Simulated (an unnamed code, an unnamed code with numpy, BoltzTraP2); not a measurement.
# Strain and the band edges of SrO, part 2 of 2

Aim: how do the band edges of SrO move and split under small strains? The cell was relaxed beforehand at this level; its volume lies 6.0 % under that of the starting entry.

unnamed code; DFT LDA, scalar-relativistic, plane waves, PAW.

So far. Step 5 (Strained cell: uniform, -0.5 %): The pressure is 1.30 GPa. Step 5 (Strained cell: uniform, -0.5 %): The run ends at a pressure of 1.30 GPa.

## (8) Strained cell: along z, +0.5 % (continued)

From the run's Fermi level; bands 1 to 16 are filled. Levels at the listed points:

```
k1  k2  k3  band 14 (eV)  band 15 (eV)  band 16 (eV)  band 17 (eV)  band 18 (eV)  band 19 (eV)
 0   0   0        -2.223        -1.534        -1.321         1.321         4.873         4.873
 0   0   0        -2.223        -1.534        -1.321         1.321         4.873         4.873
```

At this level the gap is 2.64 eV on the k-mesh of the self-consistent run, which can miss the band edges.

## (9) Strained cell: along z, -0.5 %

The opposite sign, so that central differences cancel the even orders.

The cell differs from the one that the last finished run ended in (c 5.075 → 5.024 Å).

input.yaml

```yaml
crystal:
  lattice:
    - [4.1891878002, 0.0, 0.0]
    - [-2.0945939001, 3.6279430562, 0.0]
    - [0.0, 0.0, 5.0242796705]
  atoms:
    - { symbol: Sr, position: [0.3333333333, 0.6666666667, 0.9375] }
    - { symbol: Sr, position: [0.6666666667, 0.3333333333, 0.4375] }
    - { symbol: O, position: [0.3333333333, 0.6666666667, 0.4375] }
    - { symbol: O, position: [0.6666666667, 0.3333333333, 0.9375] }
kpoints:
  mp_grid: { grid: [6, 6, 4] }
hamiltonian:
  xc: lda
scf:
  occupations: { method: gaussian, width: 0.01 }
  n_extra_bands: 7
output:
  forces: true
  stress: true
  eigenvalues: true
  eigenstates: { kpoints: [[0.0, 0.0, 0.0], [0.0, 0.0, 0.0]] }
  write_potential: true
  volumetric_format: npy
```

Run with:

```console
$ dft run input.yaml --threads 2 --pin off --max-ram 5120MiB --backend cpu --events-out ev --progress --plain --runs-dir out
```

Numbers of over 12 decimals in the logs are rounded to 6 here.

Log:

```text
[...]
Crystal: 4 atoms, lattice volume = 76.360 Å³
Basis set: ecut = 420 eV, 1475 PW (Γ)
Bands: 23, of which v1, the nominal top of the filled ones, is band 16 counted from 1 (15 counted from 0)
Symmetry: 24 space group operations
[...]
k-points: 21 of 144
[...]
k-point 0: bands = [... 12 lower, 5.2760, 5.2760, 6.0308, 6.2062, 8.8376, 12.3683, 12.3683, 13.6188, ... 3 higher]
  k-point 1: bands = [... 12 lower, 5.1701, 5.1701, 5.4058, 5.4669, 9.4090, 12.1974, 13.0386, 13.0386, ... 3 higher]
  k-point 2: bands = [... 12 lower, 5.0079, 5.0079, 5.0079, 5.0079, 10.5698, 10.5698, 14.3170, 14.3170, ... 3 higher]
  k-point 20: bands = [... 12 lower, 5.2525, 5.2525, 5.8432, 5.8432, 10.5121, 10.5121, 13.9744, 13.9744, ... 3 higher]
[key lines of the parts left out:]
SCF converged after 6 iterations
Free energy (F): -8005.281935 eV
Fermi energy:    7.521904 eV
P = ⅓ Tr σ = 0.4657 GPa (4.657 kbar)
```

Elapsed: 0.88 s, on 2 threads of Intel Xeon 6975P-C (Granite Rapids), shared host; peak memory 0.37 GiB.

From the run's Fermi level; bands 1 to 16 are filled. Levels at the listed points:

```csv
k1,k2,k3,band 14 (eV),band 15 (eV),band 16 (eV),band 17 (eV),band 18 (eV),band 19 (eV)
0,0,0,-2.246,-1.491,-1.316,1.316,4.846,4.846
0,0,0,-2.246,-1.491,-1.316,1.316,4.846,4.846
```

The run ends at a pressure of 0.47 GPa.

## (10) Deformation potentials

Levels of different cells share no zero. Differences between bands need none; single edges are taken against the potential at the nuclei and a deep semicore band.

This step: DFT LDA, scalar-relativistic, plane waves, PAW (unnamed code with numpy post-processing).

Numbers from this step:

| Quantity | Value |
| --- | --- |
| conduction volume potential | 0.922 eV, from the deepest semicore band |
| valence volume potential | 3.88 eV, from the deepest semicore band |
| longitudinal constants | 108.1, 108.1, 184.4 GPa, along x, y and z of the run's Cartesian frame, ions relaxed |
| modulus for uniform scaling (Voigt) | 83.8 GPa |
| bulk modulus | 83.3 GPa |
| volume deformation potential of the gap | -2.959 eV, dE_gap/dlnV |
| pressure coefficient of the gap | 39.2 meV/GPa |

Central differences at +-0.005; hydro per unit volume strain; mean over a degenerate set; potential at the nuclei: smooth potential under a Gaussian of 0.2 Å, mean over atoms; neither reference gives absolute potentials. Deformation, by row:

```
strain        band  point  kx (Å⁻¹)  ky (Å⁻¹)  kz (Å⁻¹)  dE/d(strain), from the electrostatic potential at the nuclei (eV)  the same from the deepest semicore band (eV)  lowest branch less the mean (eV)  highest branch less the mean (eV)
 hydro  conduction      Γ         0         0         0                                                              -0.03                                         0.922                                 -                                  -
 hydro     valence      Γ         0         0         0                                                              2.928                                          3.88                                 -                                  -
    xx  conduction      Γ         0         0         0                                                             -0.719                                         0.364                                 -                                  -
    xx     valence      Γ         0         0         0                                                              4.204                                         5.287                                 -                                  -
    zz  conduction      Γ         0         0         0                                                              1.333                                         2.033                                 -                                  -
    zz     valence      Γ         0         0         0                                                              0.366                                         1.066                                 -                                  -
```

One per cent more volume, by uniform scaling, moves the gap of 2.64 eV by -30 meV.

## (11) Summary of results

| Quantity | Value |
| --- | --- |
| conduction volume potential | 0.922 eV, from the deepest semicore band |
| valence volume potential | 3.88 eV, from the deepest semicore band |
| longitudinal constants | 108.1, 108.1, 184.4 GPa, along x, y and z of the run's Cartesian frame, ions relaxed |
| modulus for uniform scaling (Voigt) | 83.8 GPa |
| bulk modulus | 83.3 GPa |
| volume deformation potential of the gap | -2.959 eV, dE_gap/dlnV |
| pressure coefficient of the gap | 39.2 meV/GPa |

**Reading.** The gap changes by -2.96 eV per unit of uniform volume strain, and by 39 meV per GPa of hydrostatic pressure. Uniform shrinking of the cell opens the gap. Pressure strains the axes unevenly, so the pressure coefficient follows from the strain along each axis and is not the volume potential over the bulk modulus. Differences between bands need no reference. Shifts of a single edge depend on the reference, and neither one used here is absolute. Spin–orbit coupling is left out, which can shift and split bands of the heavier elements. Heavy hole masses rest on level differences of a few meV, which the changing plane-wave count disturbs at this cutoff; they can be off by a quarter. Below cubic symmetry pressure strains the axes unequally, so the pressure coefficient is built from the potentials along the axes and differs from −a/B.

[Launcher and loader lines and one remark on files are left out of these logs.]

[Logs are printed without paths, hosts, clocks, repeated set-up lines and the standing remarks that a program may print on its own settings, such as how far it seeks lower states.]

[Hosts, paths, dates, database ids (printed as entryN), source tags and the programs' standing remarks are cut or masked in the printed files.]
